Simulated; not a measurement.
# SnS (Pnma): band gap by G0W0 on PBE, part 2 of 3

Aim: the quasiparticle gap of SnS (Pnma), starting from PBE.

PBE, then G0W0 on it, plane waves, PAW. Known limits of the many-body steps: finite bands, screening cutoff and k mesh; no spin-orbit coupling in G0W0.

So far. Step 2 (Bands along the symmetry lines): Over mesh and path the gap is 0.772 eV, from k = (0.000, 0.000, 0.450) to k = (0.000, 0.333, 0.000). The least direct gap found is 0.933 eV, at k = (0.000, 0.300, 0.000). On the 2×6×6 mesh alone the same run gives 0.841 eV, so that mesh misses an edge of PBE: 0.841 − 0.772 = +0.069 eV.

**3. The quasiparticle correction**

G0W0 replaces the xc potential by a self-energy built once from the orbitals of the start. Levels are corrected in the window of bands that the input names, at points of the mesh.

This step: G0W0 on PBE, plane waves, PAW.

Contents of input.yaml:

```yaml
crystal:
  lattice:
    - [11.2, 0.0, 0.0]
    - [0.0, 3.987, 0.0]
    - [0.0, 0.0, 4.334]
  atoms:
    - { symbol: Sn, position: [0.1194, 0.25, 0.1198] }
    - { symbol: Sn, position: [0.3806, 0.75, 0.6198] }
    - { symbol: Sn, position: [0.6194, 0.25, 0.3802] }
    - { symbol: Sn, position: [0.8806, 0.75, 0.8802] }
    - { symbol: S, position: [0.8508, 0.25, 0.4793] }
    - { symbol: S, position: [0.6492, 0.75, 0.9793] }
    - { symbol: S, position: [0.3508, 0.25, 0.0207] }
    - { symbol: S, position: [0.1492, 0.75, 0.5207] }
kpoints:
  mp_grid: { grid: [2, 4, 4] }
hamiltonian:
  xc: pbe
scf:
  occupations: { method: fixed }
gw:
  n_empty_bands: 1061
  ecut_chi: 180.0
  qp_bands: [v2, c2]
  qp_kpoints: band_edges
  screening: { model: contour_deformation }
```

Launch:

```console
dft run input.yaml --threads 2 --pin off --max-ram 92160MiB --backend cuda --events-out ev --progress --plain --runs-dir out --devices 1 --max-vram 13GiB  # rebuilt from the run's record
```

Numbers of over 12 decimals in the logs are rounded to 6 here.

Log:

```text
GPUs: using 1 of 1 available (devices: 1).
[...]
GPU FFT provider: cuFFT
GPU libraries: cuBLAS 13.8.2, cuFFT 12.4.0, cuSOLVER 12.3.4
Crystal: 8 atoms, lattice volume = 193.532 Å³
Basis set: ecut = 420 eV, 3783 PW (Γ)
Bands: 48, of which v1, the nominal top of the filled ones, is band 40 counted from 1 (39 counted from 0)
Symmetry: 8 space group operations
[...]
k-points: 18 of 32
[...]
GPU buffer pool allocated for 60750 grid points (all kernels)
[...]
SCF iter   1: F=—  HF=-27708.697787 eV  |F-HF|=—  |Δ(HF+E_count)|=         —  Δρ=1.55e-3  dr2=6.80e-3  ethr=1.77e-3  ⟨swp⟩=4.7  Hψ=2938  notcnv=0  defer=99
[...]
SCF iter   6: F=-27708.694846 eV  HF=-27708.694846 eV  |F-HF|=3.04e-9  |Δ(HF+E_count)|=   1.77e-7  Δρ=3.09e-6  dr2=1.56e-8  ethr=1.25e-10  ⟨swp⟩=10.6  Hψ=3367  notcnv=0
SCF 1 converged in 6 iterations: F = -27708.694846 eV  dr2 = 1.56e-8
[...]
NSCF: frozen V_eff on 18 k-points
the band table was solved once the SCF had ended and its energy, with any forces and stress, was formed, with the checks that follow a solve (3277 applications of the Hamiltonian). They found nothing against the state; the energy, forces and stress were not computed again (output.eigenvalues in the input reference)
[...]
G₀W₀ screening: q 1/18
[... further progress lines ...]
SCF converged after 6 iterations
Free energy (F): -27708.694846 eV
[...]
Internal energy: -27708.694846 eV  (E = F + TS)
E sigma→0 (E₀):  -27708.694846 eV
Fermi energy:    8.232163 eV
[...]
--- Band table (eV; the first three rows and the last of 18) ---
  k-point 0: bands = [... 36 lower, 6.3685, 7.0867, 7.4820, 7.7446, 9.2216, 11.2101, 11.2567, 11.3265, ... 4 higher]
  k-point 1: bands = [... 36 lower, 6.9298, 7.1258, 7.7107, 8.0019, 9.6840, 9.7823, 10.7687, 10.8885, ... 4 higher]
  k-point 2: bands = [... 36 lower, 7.3062, 7.3062, 8.1938, 8.1938, 9.7886, 9.7886, 10.2701, 10.2701, ... 4 higher]
  k-point 17: bands = [... 36 lower, 6.6208, 6.6208, 6.6208, 6.6208, 10.9260, 10.9260, 10.9260, 10.9260, ... 4 higher]
--- G₀W₀: contour deformation, 7 samples at zero and on the imaginary axis and 1 off it, 32 q-points, 1061 empty bands' worth ---
  eigenvalues of the whole cell's RPA ε∞ on this k-mesh (on a slab, of 1 + 4πα/V) = 12.5079, 13.1364, 17.3643; static W/v taken at q = 0 is 0.072190
  bands read: the sum over 1101 bands ends inside a degenerate multiplet in 14 slots, whose members it reads at an even weight; the widest, k=15: bands 1101 to 1104 (counted from 1) at 1/4 each
  gw.qp_kpoints: band_edges: 10 of 18 stored k-points solved, in 1 pass; an edge of the gap read off the rows below is read off those points alone
    valence top: of the k-points left out ik 13 came nearest to being solved in a further pass, in band 40 (counted from 1, as in the quasiparticle table): it holds the edge there only if its correction is more favourable than any solved in that band by at least 0.553 eV; those differ by 0.119 eV
    conduction bottom: of the k-points left out ik 5 came nearest to being solved in a further pass, in band 41 (counted from 1, as in the quasiparticle table): it holds the edge there only if its correction is more favourable than any solved in that band by at least 0.686 eV; those differ by 0.055 eV
    ik  band        ε_KS         Σx   Σc(E_QP)       V_xc       Z   E_QP_lin       E_QP  E_QP is
     0    39      7.4820   -16.8428     1.5319   -14.7604  0.7338     6.9245     6.9315  root
     0    40      7.7446   -16.7957     1.2150   -15.0590  0.7384     7.2174     7.2229  root
     0    41      9.2216    -8.2328    -3.5916   -11.7273  0.7771     9.1246     9.1244  root
     0    42     11.2101    -6.8479    -4.2379   -11.0023  0.7636    11.1267    11.1265  root
     1    39      7.7107   -16.3673     0.9832   -14.8733  0.7428     7.1947     7.1998  root
     1    40      8.0019   -16.5083     0.6941   -15.3126  0.7472     7.4961     7.5004  root
     1    41      9.6840    -8.4111    -3.7779   -12.1286  0.7725     9.6236     9.6236  root
     1    42      9.7823    -8.7101    -3.6967   -12.3099  0.7728     9.6855     9.6853  root
     2    39      8.1938   -15.5820     0.1255   -14.9979  0.7571     7.7321     7.7352  root
     2    40      8.1938   -15.5820     0.1255   -14.9979  0.7571     7.7321     7.7352  root
     2    41      9.7886    -9.1846    -3.6188   -12.7018  0.7703     9.6871     9.6870  root
     2    42      9.7886    -9.1846    -3.6188   -12.7018  0.7703     9.6871     9.6870  root
     3    39      7.4974   -15.9076     1.0011   -14.3510  0.7437     6.9351     6.9419  root
     3    40      8.0349   -16.3869     0.4983   -15.3693  0.7523     7.5113     7.5156  root
     3    41      9.4510    -8.4701    -3.5525   -11.9069  0.7728     9.3354     9.3352  root
     3    42      9.7129    -8.1631    -3.8160   -11.9076  0.7743     9.6415     9.6414  root
     4    39      7.4033   -15.7993     0.9548   -14.2826  0.7458     6.8347     6.8413  root
     4    40      7.6588   -16.2160     0.9303   -14.7400  0.7464     7.1074     7.1132  root
     4    41      9.5633    -9.0491    -3.7150   -12.6937  0.7728     9.4931     9.4930  root
     4    42     10.1649    -8.2038    -3.8727   -12.0207  0.7680    10.1092    10.1091  root
     6    39      7.3469   -16.1488     1.0579   -14.5129  0.7460     6.7620     6.7690  root
     6    40      7.3469   -16.1488     1.0579   -14.5129  0.7460     6.7620     6.7690  root
     6    41      9.5514    -8.1889    -3.6399   -11.7260  0.7729     9.4488     9.4486  root
     6    42      9.5514    -8.1889    -3.6399   -11.7260  0.7729     9.4488     9.4486  root
     7    39      7.3509   -16.4340     1.2382   -14.6292  0.7404     6.7774     6.7843  root
     7    40      7.3509   -16.4340     1.2382   -14.6292  0.7404     6.7774     6.7843  root
     7    41      9.7138    -8.8822    -3.6398   -12.4426  0.7698     9.6344     9.6343  root
     7    42      9.7138    -8.8822    -3.6398   -12.4426  0.7698     9.6344     9.6343  root
    11    39      8.2322   -16.1011     0.1930   -15.4310  0.7560     7.7517     7.7551  root
    11    40      8.2322   -16.1011     0.1930   -15.4310  0.7560     7.7517     7.7551  root
    11    41      9.7455    -8.9270    -3.6072   -12.4477  0.7702     9.6591     9.6590  root
    11    42      9.7455    -8.9270    -3.6072   -12.4477  0.7702     9.6591     9.6590  root
    12    39      7.7527   -16.3180     0.8934   -14.8966  0.7452     7.2195     7.2248  root
    12    40      7.7527   -16.3180     0.8934   -14.8966  0.7452     7.2195     7.2248  root
    12    41     10.0790    -8.7970    -3.7200   -12.4266  0.7650     9.9887     9.9885  root
    12    42     10.0790    -8.7970    -3.7200   -12.4266  0.7650     9.9887     9.9885  root
    15    39      7.1934   -15.4274     0.9602   -13.9044  0.7469     6.6239     6.6307  root
    15    40      7.1934   -15.4274     0.9602   -13.9044  0.7469     6.6239     6.6307  root
    15    41      9.9287    -9.4222    -3.6990   -13.0351  0.7658     9.8427     9.8426  root
    15    42      9.9287    -9.4222    -3.6990   -13.0351  0.7658     9.8427     9.8426  root
```

Elapsed: 55 s, on 1 × NVIDIA H100 80GB HBM3 (shared by 6 runs) with 2 threads of AMD EPYC 7R13 (Zen 3), shared host; peak memory 5.4 GiB; 78 s of CPU time.

This step gave:

```
bands summed                                    : 1101
RPA ε∞ on this mesh (eigenvalues)               : 12.51, 13.14, 17.36
plane waves in the screening matrix             : 1065
q-points in the mesh                            : 32
G0W0 gap over the corrected points              : 1.369 eV
k of the valence top                            : -0.5, 0, -0.5
k of the conduction bottom                      : 0, 0, 0
starting gap on the mesh                        : 0.9894 eV
Z at the valence top                            : 0.7560
Z at the conduction bottom                      : 0.7771
least direct G0W0 gap over the corrected points : 1.820 eV
```

Over 10 of 18 irreducible mesh points the G0W0 gap is 1.369 eV, from k = (-0.500, 0.000, -0.500) to k = Γ. The PBE gap of this run on the mesh is 0.989 eV. The two states that bound the G0W0 gap lie that far apart at the start, so the correction of the gap is 1.369 − 0.989 = +0.380 eV. The start of this run differs from the step before in mesh (2×6×6 and 2×4×4).

Labels follow the order of the start: v1 is the top filled band, c1 the lowest empty one; levels that stay degenerate share a row, the window can cut a multiplet, doubted levels are not marked in this list, bands outside the window were not corrected, and the list may be a part of the corrected levels. Levels before and after the correction, in eV, zero at the valence-band top of each column:

|  | conduction bottom | valence top |
| --- | --- | --- |
| Kohn-Sham | 0.99 | 0.00 |
| G0W0 | 1.37 | 0.00 |

|  | level | occupation | energy (eV) |
| --- | --- | --- | --- |
| Kohn-Sham | Γ v2 | 2 | -0.750 |
| Kohn-Sham | Γ v1 | 2 | -0.488 |
| Kohn-Sham | Γ c1 | 0 | 0.989 |
| Kohn-Sham | Γ c2 | 0 | 2.978 |
| Kohn-Sham | (-0.5 0 -0.5) v2-v1 | 2 | 0.000 |
| Kohn-Sham | (-0.5 0 -0.5) c1-c2 | 0 | 1.513 |
| G0W0 | Γ v2 | 2 | -0.824 |
| G0W0 | Γ v1 | 2 | -0.532 |
| G0W0 | Γ c1 | 0 | 1.369 |
| G0W0 | Γ c2 | 0 | 3.371 |
| G0W0 | (-0.5 0 -0.5) v2-v1 | 2 | 0.000 |
| G0W0 | (-0.5 0 -0.5) c1-c2 | 0 | 1.904 |

The parts of the quasiparticle energy for the two states that bound the G0W0 gap, in eV on the run's own scale (QP = start + Σx + Σc − Vxc, with Σc at the quasiparticle energy):

| edge | k | band | start | Σx | Σc | Vxc | Z | QP |
| --- | --- | --- | --- | --- | --- | --- | --- | --- |
| valence top | (-0.500, 0.000, -0.500) | 39 | 8.232 | −16.101 | 0.193 | −15.431 | 0.756 | 7.755 |
| conduction bottom | Γ | 41 | 9.222 | −8.233 | −3.592 | −11.727 | 0.777 | 9.124 |

(Continued in part 3 of 3.)

[Paths, hosts, dates, memory and timing lines, banners, echoed tables and standing remarks are left out of the program output.]

[Logs are printed without paths, hosts, clocks, repeated set-up lines and the standing remarks that a program may print on its own settings, such as how far it seeks lower states.]

[Runs of the session that timed out or met a known fault of the program may be left out.]

[Cells called generated may have been cut or substituted from an entry of the Crystallography Open Database or the Materials Project.]

[Hosts, paths, dates, database ids (printed as entryN), source tags and the programs' standing remarks are cut or masked in the printed files.]

[Where an RPA ε∞ is given, it is that of the G0W0 mesh and is not shown converged in it. Names of k-points follow the symmetry that the program found, which can be lower than the space group named. Band edges on a path are those of the sampled points; other points can move an edge, and change direct to indirect where valleys lie close.]

[Hybrid gaps are those of their k-mesh and are not shown converged in it.]
